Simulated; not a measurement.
Entries from a set of simulations; values are calculated unless marked as measured.

**V (Im-3m): Migdal–Eliashberg transition temperature**

It takes space group Im-3m (No. 229, cubic). The conventional cell has a = 2.996 Å, b = 2.996 Å, c = 2.996 Å, α = 90.00°, β = 90.00°, γ = 90.00°. Nearest to V lie 8 V at 2.59 Å.

* method: DFT PBE, scalar-relativistic, plane waves, PAW
* program: unnamed code
* settings of one run: cutoff 420 eV, 18×18×18 k-mesh, Methfessel-Paxton occupations, smearing width 0.2 eV, 24×24×24 scattering mesh, 6×6×6 q-mesh
* cost: 7 runs, 11 min in all on 4 threads of Intel Xeon 6975P-C (Granite Rapids), shared host (the runs of this entry)
* notes: In doubt: the program doubts the meshes or the phonons of the coupling sums (in some of the runs), which bears on λ, Tc and transport values. This run has no spin polarisation, although V can carry a moment. The program’s warnings: eigensolver not converged. By the run’s own test λ is not converged in the fine mesh: it moves by 7 % between the two finest. The run’s transport test calls it not converged in the mesh. μ* is a typed number, phonons are harmonic, and spin fluctuations are left out; at μ* = 0.13 McMillan’s formula turns 1 % in λ into about 1.0 % in Tc.
* meshes: q 6×6×6, k 18×18×18, scattering 24×24×24
* coupling constant λ: 1.52
* log mean phonon energy ħω_log: 16.8 meV
* Allen–Dynes Tc at μ* = 0.1: 25.2 K
* Allen–Dynes Tc at μ* = 0.13: 22.7 K
* anisotropic Eliashberg Tc at μ* = 0.1: 25.7 K
* anisotropic Eliashberg Tc at μ* = 0.13: 22.7 K

In the last run (PBE, q 6×6×6, k 18×18×18, scattering 24×24×24), with λ = 1.5 and ħω_log = 16.8 meV, Tc at μ* = 0.13 is 20 K by McMillan's formula, 23 K by Allen and Dynes's and 23 K by the anisotropic Eliashberg equations. Raising μ* from 0.10 to 0.16 lowers the Allen–Dynes value from 25 to 20 K.

[Hosts, paths, dates, database ids (printed as entryN), source tags and the programs' standing remarks are cut or masked in the printed files.]
